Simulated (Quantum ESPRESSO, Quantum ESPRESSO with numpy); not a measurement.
# Strain and the band edges of CuCl (Nantokite), part 2 of 2

What does a small strain do to the gap and valleys of CuCl (Nantokite)?

Quantum ESPRESSO 7.5; DFT PBEsol, scalar-relativistic, plane waves, PseudoDojo norm-conserving pseudopotentials.

So far. Step 2 (Ground state): At this level the gap is 0.42 eV on the k-mesh of the self-consistent run, which can miss the band edges. Step 3 (Effective masses): The refined gap is 0.419 eV, within a few meV of the value on the ground-state mesh. The valence top is threefold here, which spin–orbit coupling would split.

The database entry behind the starting cell differs from later determinations by our own check (0.1 to 0.3 % short, probably kX units), so it need not match the best structure at ambient conditions.

In doubt: a PseudoDojo file used here is known to give poor structures and forces, which bears on pressures, cells, forces and phonons.

## (11) Strained cell: along z, -1 %

The input, bands.in:

```
&control
  verbosity = 'high'
   calculation = 'bands'
   prefix = 'x'
   outdir = './tmp'
   pseudo_dir = './pseudo'
/
&system
  nbnd = 21
   ibrav = 0
   nat = 2
   ntyp = 2
   ecutwfc = 92.0
   occupations = 'fixed'
/
&electrons
  diago_full_acc = .true.
  diago_thr_init = 1.0d-9
   conv_thr = 1.0d-10
   mixing_beta = 0.7
   electron_maxstep = 100
/
ATOMIC_SPECIES
 Cu     63.5460  Cu.upf
 Cl     35.4500  Cl.upf
CELL_PARAMETERS angstrom
     0.000000000    2.702850000    2.675821500
     2.702850000    0.000000000    2.675821500
     2.702850000    2.702850000    0.000000000
ATOMIC_POSITIONS crystal
 Cu     0.000000000   0.000000000   0.000000000
 Cl     0.750000000   0.750000000   0.750000000
K_POINTS crystal
 2
   0.000000000  0.000000000  0.000000000 1
   0.000000000  0.000000000  0.000000000 1
```

Command:

```
$ OMP_NUM_THREADS=1 mpirun -n 8 pw.x -nk 8 -in bands.in > bands.out
```

The program printed:

```text
[banner, memory and clock lines left out]
Program PWSCF v.7.5

     Atomic positions and unit cell read from directory:
     ./tmp/x.save/

     Message from routine setup:
     using ibrav=0 with symmetry is DISCOURAGED, use correct ibrav instead

     Message from routine divide_et_impera:
     suboptimal parallelization: some nodes have no k-points

     G-vector sticks info

     bravais-lattice index     =            0
     lattice parameter (alat)  =       7.1873  a.u.
     unit-cell volume          =     263.8321 (a.u.)^3
     number of atoms/cell      =            2
[...]
ethr =  1.00E-09,  avg # of iterations = 32.0

     End of band structure calculation

          k = 0.0000 0.0000 0.0000 (  3847 PWs)   bands (ev):

  -103.2301 -60.8230 -60.8218 -60.8218  -9.4461   2.6167   2.6167   2.6329
     6.0381   6.0529   7.6005   7.6005   7.6130   8.0419  14.1699  14.1699
    14.1883  18.9512  19.0816  20.2235  21.9963

          k = 0.0000 0.0000 0.0000 (  3847 PWs)   bands (ev):

  -103.2301 -60.8230 -60.8218 -60.8218  -9.4461   2.6167   2.6167   2.6329
     6.0381   6.0529   7.6005   7.6005   7.6130   8.0419  14.1699  14.1699
    14.1883  18.9512  19.0816  20.2235  21.9963

     XML data file, pseudopotentials, collected wavefunctions
```

Wall time 1.6 s (8 MPI ranks of Arm Neoverse V1, shared host); peak memory 0.42 GiB.

From the highest filled level of the list; bands 1 to 13 are filled. Levels at the listed points:

```csv
k1,k2,k3,band 11 (eV),band 12 (eV),band 13 (eV),band 14 (eV),band 15 (eV),band 16 (eV)
0,0,0,-0.0125,-0.0125,0,0.4289,6.557,6.557
0,0,0,-0.0125,-0.0125,0,0.4289,6.557,6.557
```

## (12) Ground state of the strained cell: shear along [111], +1 %

A shear along [111] gives the trigonal potential and C44. The ions follow it, since the sublattices can shift against each other.

The cell differs from the one that the last finished run ended in (a 3.803 → 3.861 Å, b 3.803 → 3.861 Å, c 3.822 → 3.861 Å, α 59.8 → 58.7°, β 59.8 → 58.7°, γ 60.3 → 58.7°).

The input, relax.in:

```
&control
   calculation = 'relax'
   prefix = 'x'
   outdir = './tmp'
   pseudo_dir = './pseudo'
   tprnfor = .true.
   tstress = .true.
   forc_conv_thr = 1.5d-04
   etot_conv_thr = 1.0d-06
   nstep = 40
/
&system
   ibrav = 0
   nat = 2
   ntyp = 2
   ecutwfc = 92.0
   occupations = 'fixed'
   nbnd = 15
/
&electrons
   conv_thr = 1.0d-10
   mixing_beta = 0.7
   electron_maxstep = 100
/
&ions
/
ATOMIC_SPECIES
 Cu     63.5460  Cu.upf
 Cl     35.4500  Cl.upf
CELL_PARAMETERS angstrom
     0.054057000    2.729878500    2.729878500
     2.729878500    0.054057000    2.729878500
     2.729878500    2.729878500    0.054057000
ATOMIC_POSITIONS crystal
 Cu     0.000000000   0.000000000   0.000000000
 Cl     0.750000000   0.750000000   0.750000000
K_POINTS automatic
 10 10 10 0 0 0
```

Command:

```
$ OMP_NUM_THREADS=1 mpirun -n 8 pw.x -nk 8 -in relax.in > relax.out
```

The program printed:

```text
[banner, memory and clock lines left out]
Program PWSCF v.7.5

     Message from routine setup:
     using ibrav=0 with symmetry is DISCOURAGED, use correct ibrav instead

     G-vector sticks info

     bravais-lattice index     =            0
     lattice parameter (alat)  =       7.2963  a.u.
     unit-cell volume          =     266.4176 (a.u.)^3
     number of atoms/cell      =            2
     number of atomic types    =            2
     number of electrons       =        26.00
[...]
Gradient error          =      1.0E-05 Ry/Bohr

     bfgs converged in   9 scf cycles and   8 bfgs steps
     (criteria: energy <  1.0E-06 Ry, force <  1.5E-04 Ry/Bohr)

     End of BFGS Geometry Optimization

     Final energy             =    -411.6795595765 Ry

     File ./tmp/x.bfgs deleted, as requested
Begin final coordinates

ATOMIC_POSITIONS (crystal)
Cu              -0.0030464436       -0.0030464436       -0.0030464436
Cl               0.7530464436        0.7530464436        0.7530464436
End final coordinates

     XML data file, charge density, pseudopotentials, collected wavefunctions
[key lines of the parts left out:]
!    total energy              =    -411.67955958 Ry
convergence has been achieved in   7 iterations
```

It took 2.2 min on 8 MPI ranks; peak memory 0.42 GiB; 18 min of CPU time.

The relaxation ends 1.0 meV an atom lower, with a largest force of 4.5e-4 eV/Å.

## (13) Strained cell: shear along [111], +1 %

Edit bands.in of step 11 so:

```diff
@@ -26,8 +26,8 @@
 CELL_PARAMETERS angstrom
-     0.000000000    2.702850000    2.675821500
-     2.702850000    0.000000000    2.675821500
-     2.702850000    2.702850000    0.000000000
+     0.054057000    2.729878500    2.729878500
+     2.729878500    0.054057000    2.729878500
+     2.729878500    2.729878500    0.054057000
 ATOMIC_POSITIONS crystal
- Cu     0.000000000   0.000000000   0.000000000
- Cl     0.750000000   0.750000000   0.750000000
+ Cu    -0.003046444  -0.003046444  -0.003046444
+ Cl     0.753046444   0.753046444   0.753046444
 K_POINTS crystal
```

Command:

```
$ OMP_NUM_THREADS=1 mpirun -n 8 pw.x -nk 8 -in bands.in > bands.out
```

The program printed:

```text
[banner, memory and clock lines left out]
Program PWSCF v.7.5

     Atomic positions and unit cell read from directory:
     ./tmp/x.save/

     Message from routine setup:
     using ibrav=0 with symmetry is DISCOURAGED, use correct ibrav instead

     Message from routine divide_et_impera:
     suboptimal parallelization: some nodes have no k-points

     G-vector sticks info

     bravais-lattice index     =            0
     lattice parameter (alat)  =       7.2963  a.u.
     unit-cell volume          =     266.4176 (a.u.)^3
     number of atoms/cell      =            2
[...]
ethr =  1.00E-09,  avg # of iterations = 35.0

     End of band structure calculation

          k = 0.0000 0.0000 0.0000 (  3931 PWs)   bands (ev):

  -103.3353 -60.9327 -60.9239 -60.9239  -9.5239   2.4188   2.6029   2.6029
     5.9449   5.9449   7.4510   7.4510   7.4789   7.8867  13.7884  14.1967
    14.1967  18.8669  18.8669  20.0122  21.8290

          k = 0.0000 0.0000 0.0000 (  3931 PWs)   bands (ev):

  -103.3353 -60.9327 -60.9239 -60.9239  -9.5239   2.4188   2.6029   2.6029
     5.9449   5.9449   7.4510   7.4510   7.4789   7.8867  13.7884  14.1967
    14.1967  18.8669  18.8669  20.0122  21.8290

     XML data file, pseudopotentials, collected wavefunctions
```

The job ended after 1.7 s (8 MPI ranks; peak memory 0.42 GiB; 13 s of CPU time).

From the highest filled level of the list; bands 1 to 13 are filled. Levels at the listed points:

```csv
k1,k2,k3,band 11 (eV),band 12 (eV),band 13 (eV),band 14 (eV),band 15 (eV),band 16 (eV)
0,0,0,-0.0279,-0.0279,0,0.4078,6.31,6.718
0,0,0,-0.0279,-0.0279,0,0.4078,6.31,6.718
```

## (14) Ground state of the strained cell: shear along [111], -1 %

The same strain reversed: the difference of the two runs gives the linear term.

The cell differs from the one that the last finished run ended in (a 3.861 → 3.785 Å, b 3.861 → 3.785 Å, c 3.861 → 3.785 Å, α 58.7 → 61.3°, β 58.7 → 61.3°, γ 58.7 → 61.3°).

Edit relax.in of step 12 so:

```diff
@@ -30,5 +30,5 @@
 CELL_PARAMETERS angstrom
-     0.054057000    2.729878500    2.729878500
-     2.729878500    0.054057000    2.729878500
-     2.729878500    2.729878500    0.054057000
+    -0.054057000    2.675821500    2.675821500
+     2.675821500   -0.054057000    2.675821500
+     2.675821500    2.675821500   -0.054057000
 ATOMIC_POSITIONS crystal
```

Command:

```
$ OMP_NUM_THREADS=1 mpirun -n 8 pw.x -nk 8 -in relax.in > relax.out
```

The program printed:

```text
[banner, memory and clock lines left out]
Program PWSCF v.7.5

     Message from routine setup:
     using ibrav=0 with symmetry is DISCOURAGED, use correct ibrav instead

     G-vector sticks info

     bravais-lattice index     =            0
     lattice parameter (alat)  =       7.1518  a.u.
     unit-cell volume          =     266.4166 (a.u.)^3
     number of atoms/cell      =            2
     number of atomic types    =            2
     number of electrons       =        26.00
[...]
Gradient error          =      4.4E-06 Ry/Bohr

     bfgs converged in   8 scf cycles and   7 bfgs steps
     (criteria: energy <  1.0E-06 Ry, force <  1.5E-04 Ry/Bohr)

     End of BFGS Geometry Optimization

     Final energy             =    -411.6795435941 Ry

     File ./tmp/x.bfgs deleted, as requested
Begin final coordinates

ATOMIC_POSITIONS (crystal)
Cu               0.0029334305        0.0029334305        0.0029334305
Cl               0.7470665695        0.7470665695        0.7470665695
End final coordinates

     XML data file, charge density, pseudopotentials, collected wavefunctions
[key lines of the parts left out:]
!    total energy              =    -411.67954359 Ry
convergence has been achieved in   6 iterations
```

Run time: 2 min. Hardware: 8 MPI ranks; peak memory 0.42 GiB; 16 min of CPU time.

The relaxation ends 1.1 meV an atom lower, with a largest force of 2.0e-4 eV/Å.

## (15) Strained cell: shear along [111], -1 %

Edit bands.in of step 13 so:

```diff
@@ -26,8 +26,8 @@
 CELL_PARAMETERS angstrom
-     0.054057000    2.729878500    2.729878500
-     2.729878500    0.054057000    2.729878500
-     2.729878500    2.729878500    0.054057000
+    -0.054057000    2.675821500    2.675821500
+     2.675821500   -0.054057000    2.675821500
+     2.675821500    2.675821500   -0.054057000
 ATOMIC_POSITIONS crystal
- Cu    -0.003046444  -0.003046444  -0.003046444
- Cl     0.753046444   0.753046444   0.753046444
+ Cu     0.002933430   0.002933430   0.002933430
+ Cl     0.747066570   0.747066570   0.747066570
 K_POINTS crystal
```

Command:

```
$ OMP_NUM_THREADS=1 mpirun -n 8 pw.x -nk 8 -in bands.in > bands.out
```

The program printed:

```text
[banner, memory and clock lines left out]
Program PWSCF v.7.5

     Atomic positions and unit cell read from directory:
     ./tmp/x.save/

     Message from routine setup:
     using ibrav=0 with symmetry is DISCOURAGED, use correct ibrav instead

     Message from routine divide_et_impera:
     suboptimal parallelization: some nodes have no k-points

     G-vector sticks info

     bravais-lattice index     =            0
     lattice parameter (alat)  =       7.1518  a.u.
     unit-cell volume          =     266.4166 (a.u.)^3
     number of atoms/cell      =            2
[...]
ethr =  1.00E-09,  avg # of iterations = 32.0

     End of band structure calculation

          k = 0.0000 0.0000 0.0000 (  3965 PWs)   bands (ev):

  -103.3341 -60.9280 -60.9280 -60.9209  -9.5240   2.4863   2.4863   2.6510
     5.9456   5.9456   7.4326   7.4784   7.4784   7.8842  13.9107  13.9107
    14.3575  18.8679  18.8679  20.0163  21.8600

          k = 0.0000 0.0000 0.0000 (  3965 PWs)   bands (ev):

  -103.3341 -60.9280 -60.9280 -60.9209  -9.5240   2.4863   2.4863   2.6510
     5.9456   5.9456   7.4326   7.4784   7.4784   7.8842  13.9107  13.9107
    14.3575  18.8679  18.8679  20.0163  21.8600

     XML data file, pseudopotentials, collected wavefunctions
```

The job ended after 1.7 s (8 MPI ranks; peak memory 0.42 GiB; 13 s of CPU time).

From the highest filled level of the list; bands 1 to 13 are filled. Levels at the listed points:

```csv
k1,k2,k3,band 11 (eV),band 12 (eV),band 13 (eV),band 14 (eV),band 15 (eV),band 16 (eV)
0,0,0,-0.0458,0,0,0.4058,6.432,6.432
0,0,0,-0.0458,0,0,0.4058,6.432,6.432
```

## (16) Deformation potentials

Levels of different cells share no zero. Differences between bands need none; single edges are taken against the potential at the nuclei and a deep semicore band.

This step: DFT PBEsol, scalar-relativistic, plane waves, PseudoDojo norm-conserving pseudopotentials (Quantum ESPRESSO with numpy post-processing).

Numbers from this step:

```
conduction volume potential             : -4.754 eV, from the deepest semicore band
valence volume potential                : -3.022 eV, from the deepest semicore band
shear deformation potential b           : -0.416 eV (Bir-Pikus, valence band at Γ)
shear deformation potential d           : 0.709 eV (Bir-Pikus, valence band at Γ)
volume deformation potential of the gap : -1.732 eV, dE_gap/dlnV
```

Central differences at +-0.01; hydro per unit volume strain; trig: xy = yz = xz; mean over a degenerate set; potential at the nuclei: smooth potential under a Gaussian of 0.2 Å, mean over atoms; neither reference gives absolute potentials. Deformation, by row:

```csv
strain,band,point,kx (Å⁻¹),ky (Å⁻¹),kz (Å⁻¹),"dE/d(strain), from the electrostatic potential at the nuclei (eV)",the same from the deepest semicore band (eV),lowest branch less the mean (eV),highest branch less the mean (eV)
hydro,conduction,Γ,0,0,0,-4.502,-4.754,-,-
hydro,valence,Γ,0,0,0,-2.77,-3.022,0,0
zz,conduction,Γ,0,0,0,-4.502,-4.75,-,-
zz,valence,Γ,0,0,0,-2.768,-3.016,-0.831,0.416
trig,conduction,Γ,0,0,0,0.153,0.186,-,-
trig,valence,Γ,0,0,0,-0.117,-0.083,-1.228,2.455
```

One per cent more volume, by uniform scaling, moves the gap of 0.42 eV by -17 meV.

## (17) Summary of results

| Item | Value |
| --- | --- |
| conduction volume potential | -4.754 eV, from the deepest semicore band |
| valence volume potential | -3.022 eV, from the deepest semicore band |
| shear deformation potential b | -0.416 eV (Bir-Pikus, valence band at Γ) |
| shear deformation potential d | 0.709 eV (Bir-Pikus, valence band at Γ) |
| volume deformation potential of the gap | -1.732 eV, dE_gap/dlnV |

The gap changes by -1.73 eV per unit of uniform volume strain; no pressure coefficient is given, since the simple scheme used here fails for monoclinic and triclinic cells, for very soft cells and where levels near the edge can cross. Uniform shrinking of the cell opens the gap. Differences between bands need no reference. Shifts of a single edge depend on the reference, and neither one used here is absolute. Without spin–orbit coupling the valence top is threefold; the coupling would split off one band and change the heavy-hole masses.

[Launcher and loader lines and one remark on files are left out of these logs.]

[Logs are printed without paths, hosts, clocks, repeated set-up lines and the standing remarks that a program may print on its own settings, such as how far it seeks lower states.]

[Hosts, paths, dates, database ids (printed as entryN), source tags and the programs' standing remarks are cut or masked in the printed files.]
